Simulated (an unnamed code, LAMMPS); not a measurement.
**Gaps and forces of glassy 57SiO2-27Al2O3-16BaO (mol %) (149 atoms) up the ladder of functionals**

What does exact exchange change in glassy 57SiO2-27Al2O3-16BaO (mol %) (149 atoms)?

Main program and level: unnamed code; Kohn-Sham DFT, PBE, PAW (set soft_2), plane waves.

Most raw output is cut from this account.

## (1) The structure

The cell holds 149 atoms: 25 Si, 24 Al, 7 Ba and 93 O. Its edges and angles: a = 12.287 Å, b = 12.287 Å, c = 12.287 Å, α = 90.0°, β = 90.0°, γ = 90.0°. 149 atoms (25 Si, 24 Al, 7 Ba, 93 O) placed at random at 3.4 g/cm³, melted at 4000 K for 10 ps at fixed volume with the Morse and Coulomb pair potential with partial charges (Pedone, Malavasi, Menziani, Cormack and Segre, J. Phys. Chem. B 110, 11780 (2006)). Quenched from 4000 K to 300 K at 25 K/ps and fixed volume, held 5 ps.

Limits known from the start: The quench rate of 25 K/ps is orders of magnitude faster than experiment, which tends to freeze in extra defects. The network of bonds at the start is that of the classical potential that made the cell, and needn't be the one that DFT or experiment would give. Sampling is at Γ alone, for a cell whose shortest periodic width is 12 Å. No spin–orbit coupling is included, so levels derived from the heavy atoms are approximate.

## (2) Making the structure

A classical potential makes the cell, at a small fraction of what the same run would cost in DFT.

This step: classical MD, Morse and Coulomb pair potential with partial charges (Pedone, Malavasi, Menziani, Cormack and Segre, J. Phys. Chem. B 110, 11780 (2006)) (LAMMPS 22 Jul 2025 - Update 4).

in.lmp reads:

```
# melt-quench of Si25Al24Ba7O93
units metal
atom_style charge
boundary p p p
region box block 0 12.2866 0 12.2866 0 12.2866
create_box 4 box
mass 1 28.0850   # Si
mass 2 26.9815   # Al
mass 3 137.3270   # Ba
mass 4 15.9990   # O
create_atoms 1 random 25 254758 NULL overlap 1.5 maxtry 2000
create_atoms 2 random 24 254765 NULL overlap 1.5 maxtry 2000
create_atoms 3 random 7 254772 NULL overlap 1.5 maxtry 2000
create_atoms 4 random 93 254779 NULL overlap 1.5 maxtry 2000
pair_style hybrid/overlay pedone 5.5 coul/long 8.0
pair_coeff * * coul/long
pair_coeff 1 4 pedone 0.340554 2.006700 2.100000 1   # Si-O
pair_coeff 2 4 pedone 0.361581 1.900442 2.164818 0.9   # Al-O
pair_coeff 3 4 pedone 0.065011 1.547596 3.393410 5   # Ba-O
pair_coeff 4 4 pedone 0.042395 1.379316 3.618701 22   # O-O
set type 1 charge 2.4
set type 2 charge 1.8
set type 3 charge 1.2
set type 4 charge -1.2
kspace_style pppm 1.0e-4
neigh_modify delay 0 every 1 check yes
thermo_style custom step time temp pe press density
thermo_modify norm yes
timestep 0.002
thermo 100
min_style cg
minimize 1e-4 1e-4 200 2000
reset_timestep 0
velocity all create 4000 254759 mom yes dist gaussian
# [... 11 lines left out ...]
fix md all nvt temp 4000 300 0.2
run 74000 post no
unfix md
thermo 1250
fix md all nvt temp 300 300 0.2
run 2500 post no
unfix md
write_dump all custom glass.dump id type xs ys zs modify sort id
```

Started as:

```sh
$ lmp -in in.lmp -log none -nocite
```

## (3) Plane-wave single point

The first run fixes the reference, at a cutoff of 420 eV.

input.yaml reads:

```yaml
crystal:
  lattice:
    - [12.2866, 0.0, 0.0]
    - [0.0, 12.2866, 0.0]
    - [0.0, 0.0, 12.2866]
  atoms:
    - { symbol: Si, position: [0.21718, 0.85645, 0.61604] }
    - { symbol: Si, position: [0.63965, 0.77776, 0.15884] }
    - { symbol: Si, position: [0.43428, 0.96216, 0.67604] }
    - { symbol: Si, position: [0.99388, 0.77292, 0.74085] }
    - { symbol: Si, position: [0.24228, 0.45895, 0.06451] }
    - { symbol: Si, position: [0.04476, 0.18605, 0.3817] }
    - { symbol: Si, position: [0.13762, 0.37212, 0.84587] }
    - { symbol: Si, position: [0.22105, 0.76784, 0.36945] }
    - { symbol: Si, position: [0.45024, 0.82332, 0.88001] }
    - { symbol: Si, position: [0.18957, 0.63197, 0.70217] }
    - { symbol: Si, position: [0.43377, 0.56082, 0.94628] }
    - { symbol: Si, position: [0.26196, 0.14771, 0.11151] }
    - { symbol: Si, position: [0.97658, 0.78294, 0.15609] }
    - { symbol: Si, position: [0.83757, 0.42465, 0.31196] }
    - { symbol: Si, position: [0.35528, 0.19781, 0.34974] }
    - { symbol: Si, position: [0.66119, 0.55158, 0.03421] }
    - { symbol: Si, position: [0.75284, 0.65874, 0.82698] }
    - { symbol: Si, position: [0.27958, 0.42692, 0.4498] }
    - { symbol: Si, position: [0.64362, 0.70624, 0.40165] }
    - { symbol: Si, position: [0.80873, 0.34227, 0.08417] }
    - { symbol: Si, position: [0.72743, 0.32242, 0.78606] }
    - { symbol: Si, position: [0.7809, 0.1136, 0.44471] }
    - { symbol: Si, position: [0.97327, 0.71728, 0.3936] }
    - { symbol: Si, position: [0.07137, 0.15686, 0.78816] }
    - { symbol: Si, position: [0.8857, 0.38153, 0.56403] }
    - { symbol: Al, position: [0.84366, 0.1303, 0.90678] }
    - { symbol: Al, position: [0.78541, 0.86044, 0.977] }
    - { symbol: Al, position: [0.12922, 0.97624, 0.24243] }
    - { symbol: Al, position: [0.62808, 0.99719, 0.89312] }
    - { symbol: Al, position: [0.60021, 0.4662, 0.34589] }
    - { symbol: Al, position: [0.8634, 0.13187, 0.66889] }
    - { symbol: Al, position: [0.59674, 0.23274, 0.29841] }
    [... 111 atom lines left out ...]
    - { symbol: O, position: [0.08872, 0.67828, 0.77192] }
    - { symbol: O, position: [0.94978, 0.12991, 0.00908] }
    - { symbol: O, position: [0.32739, 0.186, 0.21886] }
    - { symbol: O, position: [0.75345, 0.78592, 0.8675] }
    - { symbol: O, position: [0.75107, 0.19425, 0.78975] }
    - { symbol: O, position: [0.75696, 0.24094, 0.01688] }
kpoints:
  mp_grid: { grid: [1, 1, 1] }
hamiltonian:
  xc: pbe
scf:
  occupations: { method: gaussian, width: 0.05 }
output:
  forces: true
  stress: true
  populations: true
  dos:
    method: { smearing: { sigma: 0.08 } }
    de: 0.1
    projected: { site_lists: { Al: [Al], Ba: [Ba], O: [O], Si: [Si] } }
  eigenvalues: true
  write_density: true
  write_potential: true
  volumetric_format: npy
```

Started as:

```sh
$ dft run input.yaml --threads 4 --pin off --max-ram 8192MiB --backend cpu --events-out ev --progress --plain --runs-dir out
```

The job ended after 32 s (4 threads of Intel Xeon Platinum 8488C (Sapphire Rapids), shared host; peak memory 3 GiB).

The run gave:

```yaml
free_energy: -123387.6497 eV
free_energy_per_atom: -828.1050 eV/atom
scf_cycles: 9
pressure: 7.189 GPa
r_m_s_force_component: 1.214 eV/Å
longest_force: 5 eV/Å
fermi_energy: 7.349 eV
spacing_of_highest_filled_and_lowest_empty_level: 3.668 eV
spilling_of_the_projection: 0.01175
```

The r.m.s. force component of 1.2 eV/Å and the pressure of 7.2 GPa set the scale for the differences below.

## (4) Functional HSE06

HSE06 mixes in a quarter of exact exchange at short range, which counters self-interaction, at a higher cost.

This step: Kohn-Sham DFT, HSE06, PAW (set soft_2), plane waves (unnamed code).

Changes to input.yaml since step 3:

```diff
@@ -10,3 +10,3 @@
 hamiltonian:
-  xc: pbe
+  xc: hse06
 scf:
@@ -22,4 +22 @@
   eigenvalues: true
-  write_density: true
-  write_potential: true
-  volumetric_format: npy
```

Wall time 39 s (4 threads); peak memory 0.43 GiB.

The run ended with an error.

The program's message: “Error: memory limit exceeded: the `exchange build` phase needs 10.19 GiB against the run's memory maximum of 8.00 GiB (the exchange builds sum over pairs of orbitals there, since a memory limit declin …”

The refusal is over memory: the job needs 10.19 GiB where 8.00 GiB were allowed.

## (5) Functional HSE06

After the refusal for memory the run is tried again with basis.xc_grid typed, in the hope of saving memory. Against the reference, the functional becomes HSE06 and the exchange-correlation grid changes.

Changes to input.yaml since step 4:

```diff
@@ -22 +22,3 @@
   eigenvalues: true
+basis:
+  xc_grid: 1
```

Elapsed: 9.3 min, on 4 threads; peak memory 6.3 GiB; 34 min of CPU time.

The program notes that the band table was not solved further than the SCF left it, it cut back its work space to fit the memory limit, the exchange threshold is loose for the stress and the SCF threshold is loose for the stress. Further notices: exchange renewal ram declined; product built on unsolved table.

Keys that differ from the reference: basis.xc_grid = 1 and hamiltonian.xc = "hse06".

Forces differ from the reference by 160 meV/Å r.m.s., 13 % of their size; the pressure by -5.0 GPa and the gap by +1.7 eV. It took 9.3 min and 29 cycles; the reference's time can't be set against it, since the two runs asked for unlike analyses.

Numbers from this run:

- free energy: -123436.4591 eV
- free energy per atom: -828.4326 eV/atom
- SCF cycles: 29
- pressure: 2.183 GPa
- r.m.s. force component: 1.175 eV/Å
- longest force: 4.51 eV/Å
- Fermi energy: 6.97 eV
- gap (highest filled to lowest empty level): 5.327 eV
- spilling of the projection: 0.01175

Length of the force by element and coordination:

```csv
element,coordination,atoms,mean length of the force (eV/Å),spread,least,most
Al,all,24,1.81,0.505,0.827,2.83
Al,4,20,1.86,0.422,0.913,2.83
Al,5,4,1.52,0.734,0.827,2.67
Ba,all,7,0.907,0.542,0.359,2.04
Ba,5,1,0.664,0,0.664,0.664
Ba,6,1,0.999,0,0.999,0.999
Ba,7,3,1.20,0.684,0.369,2.04
Ba,8,1,0.359,0,0.359,0.359
Ba,9,1,0.733,0,0.733,0.733
O,all,93,1.64,0.888,0.177,4.42
O,2,39,1.50,0.785,0.369,3.54
O,3,45,1.75,0.889,0.177,4.42
O,4,9,1.75,1.17,0.525,4.03
Si,all,25,2.70,0.828,1.00,4.51
```

Löwdin charges by element and coordination (they lack the spilled electrons, 0.063 e an atom on average):

```csv
element,coordination,atoms,mean charge (e),spread,least,most
Al,all,24,1.39,0.0352,1.31,1.47
Al,4,20,1.39,0.0343,1.34,1.47
Al,5,4,1.36,0.0297,1.31,1.39
Ba,all,7,1.91,0.0243,1.88,1.94
Ba,5,1,1.88,0,1.88,1.88
Ba,6,1,1.92,0,1.92,1.92
Ba,7,3,1.89,0.0126,1.88,1.91
Ba,8,1,1.93,0,1.93,1.93
Ba,9,1,1.94,0,1.94,1.94
O,all,93,-0.878,0.061,-1.09,-0.777
O,2,39,-0.857,0.0386,-0.958,-0.783
O,3,45,-0.879,0.0598,-1.05,-0.777
O,4,9,-0.957,0.0776,-1.09,-0.843
Si,all,25,1.78,0.0434,1.65,1.84
```

States in the cell by windows of 1 eV, zero at the Fermi level; the larger projections on atomic orbitals stand beside the total:

```csv
from (eV),to (eV),total,O p,Ba p
-18,-16,0.0,0.0,0.0
-16,-15,2.0,0.0,1.9
-15,-14,26.5,0.9,25.0
-14,-13,15.5,1.8,12.8
-13,-12,9.1,6.2,0.0
-12,-11,18.9,13.2,0.1
-11,-10,26.0,19.3,0.1
-10,-9,41.4,31.8,0.1
-9,-8,56.9,45.1,0.2
-8,-7,63.1,52.7,0.2
-7,-6,83.9,74.3,0.3
-6,-5,93.9,86.8,0.3
-5,-4,88.3,83.5,0.2
-4,-3,60.9,58.0,0.2
-3,-2,13.7,13.0,0.0
-2,2,0.0,0.0,0.0
2,3,2.0,0.0,0.0
3,4,15.9,0.8,0.0
4,5,34.4,2.0,0.0
```

The curve was stored every 0.10 eV, coarse against its broadening of 0.08 eV, so these counts are rough.

Between -26 and -18 eV lie 186 more states.

The levels nearest the highest filled one (over half full), pooled over k-points and spins:

```csv
level less the highest filled one (eV),occupation
-0.276,2
-0.251,2
-0.246,2
-0.0975,2
-0.0466,2
0,2
5.33,0
6.07,0
6.12,0
6.38,0
6.46,0
6.49,0
```

## (6) Functional r2SCAN (500 eV)

The meta-GGA r2SCAN uses the kinetic energy density as well as the density and its gradient. Besides, the cutoff goes from 420 to 500 eV.

This step: Kohn-Sham DFT, r2SCAN, PAW (set soft_2), plane waves (unnamed code).

Changes to input.yaml since step 5:

```diff
@@ -10,3 +10,3 @@
 hamiltonian:
-  xc: hse06
+  xc: r2scan
 scf:
@@ -22,3 +22 @@
   eigenvalues: true
-basis:
-  xc_grid: 1
```

Wall time 59 s (4 threads); peak memory 5.5 GiB.

Forces differ from the reference by 132 meV/Å r.m.s., 11 % of their size; the pressure by -4.9 GPa and the gap by +0.61 eV. It took 59 s and 10 cycles; the reference's time can't be set against it, since the two runs asked for unlike analyses.

## (7) Functional LDA

LDA has no gradient correction and tends to overbind.

This step: Kohn-Sham DFT, LDA, PAW (set soft_2), plane waves (unnamed code).

Changes to input.yaml since step 6:

```diff
@@ -10,3 +10,3 @@
 hamiltonian:
-  xc: r2scan
+  xc: lda
 scf:
```

Run time: 31 s. Hardware: 4 threads; peak memory 2.8 GiB.

Forces differ from the reference by 144 meV/Å r.m.s., 12 % of their size; the pressure by -8.1 GPa and the gap by -0.16 eV.

## (8) Functional PBEsol

PBEsol restores the gradient expansion of exchange for slowly varying densities and usually gives shorter bonds in solids than PBE.

This step: Kohn-Sham DFT, PBEsol, PAW (set soft_2), plane waves (unnamed code).

Changes to input.yaml since step 7:

```diff
@@ -10,3 +10,3 @@
 hamiltonian:
-  xc: lda
+  xc: pbesol
 scf:
```

Wall time 32 s (4 threads); peak memory 3 GiB; 2 min of CPU time.

Forces differ from the reference by 43 meV/Å r.m.s., 3.6 % of their size; the pressure by -3.5 GPa and the gap by -0.11 eV.

## (9) Other settings

The meta-GGA r2SCAN uses the kinetic energy density as well as the density and its gradient. Changed here: hamiltonian.dispersion = "d3bjatm", hamiltonian.xc = "r2scan", scf.occupations.method = "fermi_dirac" and scf.occupations.width = 0.15.

This step: Kohn-Sham DFT, r2SCAN+D3(BJ) with three-body term, PAW (set soft_2), plane waves (unnamed code).

input.yaml, the sections that differ from step 8:

```yaml
hamiltonian:
  xc: r2scan
  dispersion: d3bjatm
scf:
  occupations: { method: fermi_dirac, width: 0.15 }
output:
  forces: true
  stress: true
  populations: true
  dos:
    method: { smearing: { sigma: 0.1 } }
    de: 0.1
    projected: { site_lists: { Al: [Al], Ba: [Ba], O: [O], Si: [Si] } }
  eigenvalues: true
# crystal, kpoints: as in step 8
```

Run time: 63 s. Hardware: 4 threads; peak memory 5.5 GiB.

Forces differ from the reference by 132 meV/Å r.m.s., 11 % of their size; the pressure by -5.7 GPa and the gap by +0.61 eV. It took 63 s and 10 cycles; the reference's time can't be set against it, since the two runs asked for unlike analyses.

Runs without a result: functional HSE06 (refused).

## (10) Cost against change

Differences are against the plane-wave reference (Kohn-Sham DFT, PBE, PAW (set soft_2), plane waves), whose r.m.s. force component is 1.21 eV/Å. Times are for 4 threads of Intel Xeon Platinum 8488C (Sapphire Rapids), shared host. The reference's time includes grids, which some other runs skip.

```csv
run,"Δ force, r.m.s. (meV/Å)",share of r.m.s. force (%),Δ pressure (GPa),Δ gap (eV),cycles,time,host memory (GiB)
reference,-,-,-,-,9,32 s,3.0
functional HSE06,160,13.2,-5.01,1.66,29,9.3 min,6.3
functional r2SCAN (500 eV),132,10.9,-4.90,0.614,10,59 s,5.5
functional LDA,144,11.9,-8.13,-0.164,10,31 s,2.8
functional PBEsol,43.2,3.56,-3.49,-0.105,10,32 s,3.0
"hamiltonian.dispersion = "d3bjatm", hamiltonian.xc = "r2scan", scf.occupations.method = "fermi_dirac" and scf.occupations.width = 0.15",132,10.9,-5.72,0.614,10,63 s,5.5
```

## (11) What the reference run shows

The comparisons rest on this run, so its electronic structure is set out here.

Length of the force by element:

```csv
element,coordination,atoms,mean length of the force (eV/Å),spread,least,most
Al,all,24,1.75,0.488,0.868,2.72
Ba,all,7,0.879,0.525,0.347,1.98
O,all,93,1.78,0.964,0.137,5.00
Si,all,25,2.63,0.824,0.977,4.29
```

Löwdin charges by element (they lack the spilled electrons, 0.063 e an atom on average):

```csv
element,coordination,atoms,mean charge (e),spread,least,most
Al,all,24,1.33,0.0364,1.25,1.41
Ba,all,7,1.90,0.0252,1.87,1.93
O,all,93,-0.846,0.0596,-1.05,-0.748
Si,all,25,1.72,0.0437,1.59,1.78
```

Density of states as counts of states in windows of 1 eV (from the Fermi level), total and the larger projections:

```csv
from (eV),to (eV),total,O p,Si p,Al p,Ba p
-18,-17,3.9,0.0,0.2,0.3,0.0
-17,-15,0.0,0.0,0.0,0.0,0.0
-15,-14,0.6,0.0,0.0,0.0,0.5
-14,-13,26.4,0.7,0.1,0.2,25.0
-13,-12,15.1,0.5,0.1,0.1,14.2
-12,-11,7.2,4.8,0.3,0.0,0.0
-11,-10,18.4,12.6,0.9,0.3,0.1
-10,-9,24.1,17.4,1.8,0.6,0.1
-9,-8,42.4,32.1,4.1,1.5,0.1
-8,-7,59.2,46.5,5.3,3.4,0.1
-7,-6,63.9,52.7,3.7,3.5,0.2
-6,-5,88.9,78.1,2.8,3.2,0.3
-5,-4,98.0,90.4,1.7,1.8,0.3
-4,-3,91.2,86.0,1.1,1.1,0.2
-3,-2,59.2,56.3,0.6,0.8,0.1
-2,-1,5.4,5.1,0.1,0.0,0.0
-1,1,0.0,0.0,0.0,0.0,0.0
1,2,2.0,0.0,0.0,0.0,0.0
2,3,9.9,0.6,0.7,1.0,0.0
3,4,38.4,2.7,3.1,4.6,0.1
4,5,42.1,3.4,4.7,5.8,0.1
```

The curve was stored every 0.10 eV, coarse against its broadening of 0.08 eV, so these counts are rough.

Between -26 and -18 eV lie 182 more states.

The levels nearest the highest filled one (over half full), pooled over k-points and spins:

```csv
level less the highest filled one (eV),occupation
-0.279,2
-0.254,2
-0.216,2
-0.103,2
-0.0484,2
0,2
3.67,0
4.46,0
4.51,0
4.73,0
4.80,0
4.86,0
```

Valence density in the ab plane at fractional z = 0.043, with atoms of Si and Al and Ba and O within 0.2 Å of it. It is the smooth field of the valence electrons, not physical close to the nuclei.

Values in e/Å³, 13 rows by 16 columns, each cell a mean:
```
0.1 0.6 0.6 0.2 0.0 0.0 0.0 0.0 0.0 0.0 0.1 0.2 0.1 0.1 0.0 0.0
0.1 0.4 0.4 0.1 0.1 0.1 0.0 0.0 0.0 0.1 0.4 1.0 0.4 0.2 0.3 0.1
0.1 0.1 0.1 0.2 0.8 0.7 0.1 0.0 0.1 0.1 0.2 0.3 0.2 1.1 4.4 0.9
0.2 0.3 0.2 0.1 0.5 0.5 0.1 0.0 0.0 0.1 0.2 0.2 0.1 0.3 1.3 0.4
0.6 0.2 0.1 0.0 0.2 0.4 0.1 0.0 0.1 0.2 0.8 0.5 0.1 0.0 0.2 0.7
1.1 0.3 0.0 0.1 1.3 2.4 0.4 0.4 2.1 0.9 0.3 0.3 0.1 0.1 0.6 1.0
0.7 0.2 0.2 0.3 0.5 0.5 0.2 0.6 3.7 1.2 0.3 2.0 2.2 0.2 0.3 0.8
0.1 0.1 0.3 0.3 0.6 1.6 0.5 0.2 0.3 0.1 0.1 1.7 2.4 0.3 0.6 0.9
0.4 0.1 0.1 0.1 0.4 1.3 0.4 0.6 3.8 1.2 0.1 0.2 0.5 0.4 2.6 4.0
0.1 0.4 1.0 0.3 0.1 0.1 0.1 0.4 2.5 0.9 0.2 1.4 2.9 0.5 0.3 0.5
0.3 0.4 1.0 0.4 0.5 1.2 0.3 0.1 0.1 0.1 0.1 0.7 1.1 0.2 0.4 1.1
0.3 0.1 0.1 0.2 0.7 1.8 0.4 0.0 0.1 0.2 0.1 0.1 0.1 0.1 0.8 2.2
0.1 0.1 0.1 0.1 0.1 0.1 0.0 0.0 0.0 0.0 0.0 0.1 0.1 0.1 0.1 0.1
```
Columns run along a (12.3 Å), rows up along b (12.3 Å). Atoms in or near the plane, at fractional coordinates: Si at (0.66, 0.55), Al at (0.03, 0.25), Al at (0.61, 0.19), Ba at (0.98, 0.56), O at (0.90, 0.79), O at (0.53, 0.31), O at (0.53, 0.52), O at (0.75, 0.45), O at (0.94, 0.35).

Electrostatic potential energy in the ab plane at fractional z = 0.043, with atoms of Si and Al and Ba and O within 0.2 Å of it. With pseudopotentials it is smooth inside the atoms' cores, unlike the true potential.

Ten even steps from '0' (-36 eV) to '9' (12 eV), each cell a mean:
```
98755678999999999999999999998899999
98644568899999999999999999888889999
98765678888899999999999976766789999
99888888876678999999999977666777899
99999988643357899999999998878720169
99999998643347899999999999999830269
99999998765568899999999999999997899
88999999988888999999999889999999888
45789999999899999999987678999998643
01588999985368888998852126899986300
01478888873148888522520003789986200
13688874235689887200341014689987421
67899850002789988745887650027998876
99999861004679988899999972026889988
99999987666337988889999998643477436
88899999998658998523799998610153002
55679999999999998200489998632366434
67657789999999999744566784115889875
66665469888999999986566574127999985
66688888766679999986677578889999866
89999998654227999987655689999998413
99999998877669999999888899999999656
99999999999999999999999999999999999
99888889999999999999999999999999999
```
Columns run along a (12.3 Å; values clipped at the 3rd and 97th percentile), rows up along b (12.3 Å). Atoms in or near the plane, at fractional coordinates: Si at (0.66, 0.55), Al at (0.03, 0.25), Al at (0.61, 0.19), Ba at (0.98, 0.56), O at (0.90, 0.79), O at (0.53, 0.31), O at (0.53, 0.52), O at (0.75, 0.45), O at (0.94, 0.35).

Mean Löwdin charges: Al +1.33, Ba +1.90, O -0.85, Si +1.72 e (they miss 1.2 % of the electrons, so they add up to more than the cell's charge).

(Part 1 of 2 ends here.)

[Logs are printed without paths, hosts, clocks, repeated set-up lines and the standing remarks that a program may print on its own settings, such as how far it seeks lower states.]

[Hosts, paths, dates, database ids (printed as entryN), source tags and the programs' standing remarks are cut or masked in the printed files.]
